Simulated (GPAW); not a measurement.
# P K edge of CaNi2P2 (I4/mmm): cell size and cost

How large a supercell does the P K edge of CaNi2P2 (I4/mmm) need, and what does it cost? The absorber has 4 Ni at 2.27 Å and 1 P at 2.32 Å (5-fold, site symmetry 4mm).

The runs were made apart and are set side by side; the one with the holes farthest apart serves as the reference. All curves get a further Gaussian of 1.5 eV full width, so that line shapes and meshes matter less.

### Step 1. Cost and result by level

| run | hole distance (Å) | k mesh | core time | raw zero (eV) | zero less the added terms (eV) | r.m.s. from the reference after the best shift (%) |
| --- | --- | --- | --- | --- | --- | --- |
| GPAW LDA, 10 atoms | 5.4 | 4×4×4 | 9.2 min | 2131.5 | 2131.5 | 3 |
| GPAW LDA, 25 atoms | 7.7 | 4×4×4 | 1.6 h | 2131.5 | 2131.5 | - |

Times are from shared hosts. The zero: total-energy differences, nothing else added; LDA puts this hole about 8 eV below PBE, itself good to a few eV.

```tsv
E (eV)	GPAW LDA, 10 atoms	GPAW LDA, 25 atoms
-2.00	0.00	0.00
-1.25	0.05	0.05
-0.50	0.28	0.26
0.25	0.78	0.73
1.00	1.12	1.09
1.75	1.06	1.08
2.50	1.05	1.03
3.25	1.27	1.21
4.00	1.48	1.50
4.75	1.44	1.53
5.50	1.23	1.28
6.25	1.16	1.13
7.00	1.24	1.19
7.75	1.30	1.28
8.50	1.24	1.24
9.25	1.03	1.08
10.00	0.81	0.88
10.75	0.69	0.74
11.50	0.68	0.68
12.25	0.75	0.71
13.00	0.82	0.78
13.75	0.83	0.81
14.50	0.79	0.81
15.25	0.77	0.80
16.00	0.80	0.81
16.75	0.85	0.83
17.50	0.88	0.86
18.25	0.88	0.87
19.00	0.85	0.86
19.75	0.81	0.83
20.50	0.77	0.79
21.25	0.75	0.75
22.00	0.74	0.73
22.75	0.73	0.72
23.50	0.72	0.72
24.25	0.71	0.72
25.00	0.71	0.72
25.75	0.72	0.72
26.50	0.72	0.72
27.25	0.70	0.71
28.00	0.67	0.69
28.75	0.63	0.65
29.50	0.59	0.61
30.25	0.56	0.57
31.00	0.56	0.56
31.75	0.60	0.58
```

### Step 2. Reading

The smallest cell differs from the reference by 3 % r.m.s. after a shift of 0.2 eV at 0.097 of its cost, so it already gives the shape. Its highest intensity below 16 eV lies at 4.3 eV against 4.4 eV. Whether the reference itself is converged wasn't tested.

The hole lies in one spin channel, while the script sums the empty states of both and takes the lower zero; where the two channels are split, this blurs and shifts the curve. The starting moments shrank to 0.00 μB or less, so this is hardly a magnetic state. Lifetime broadening is put in by hand, and intensities beyond about 20 eV depend on it. Meshes are coarse enough for small ripples in CaNi2P2 (I4/mmm) and CaNi2P2 (I4/mmm). Some cells keep the holes under 6.5 Å apart, so shapes are probably not fully converged. The structures are entries of the Materials Project (computed), used as given.

Measured cost of this study's runs, whether or not they are used above (GPAW, LDA, spin-polarised, CaNi2P2), on shared hosts:

| run | atoms | k-mesh | cutoff | spectrum's k-mesh | empty bands | core hole | hardware | wall time |
| --- | --- | --- | --- | --- | --- | --- | --- | --- |
| SCF | 5 | 9×9×9 | 430 eV | – | – | – | 4 MPI ranks of Arm Neoverse V1 | 1.7 min |
| SCF | 25 | 3×3×3 | 430 eV | – | – | – | 4 MPI ranks of Arm Neoverse V1 | 3.8 min |
| core-level spectrum | 25 | 3×3×3 | 430 eV | 4×4×4 | 262 | XCH | 4 MPI ranks of Arm Neoverse V1 | 24 min |
| SCF | 5 | 7×7×7 | 430 eV | – | – | – | 2 MPI ranks of Arm Neoverse V2 | 80 s |
| SCF | 10 | 4×4×3 | 430 eV | – | – | – | 2 MPI ranks of Arm Neoverse V2 | 77 s |
| core-level spectrum | 10 | 4×4×3 | 430 eV | 4×4×4 | 107 | XCH | 2 MPI ranks of Arm Neoverse V2 | 4.6 min |
| SCF | 10 | 4×4×3 | 300 eV | – | – | – | 2 MPI ranks of Arm Neoverse V2 | 40 s |

[Logs are printed without paths, hosts, clocks, repeated set-up lines and the standing remarks that a program may print on its own settings, such as how far it seeks lower states.]

[Hosts, paths, dates, database ids (printed as entryN), source tags and the programs' standing remarks are cut or masked in the printed files.]
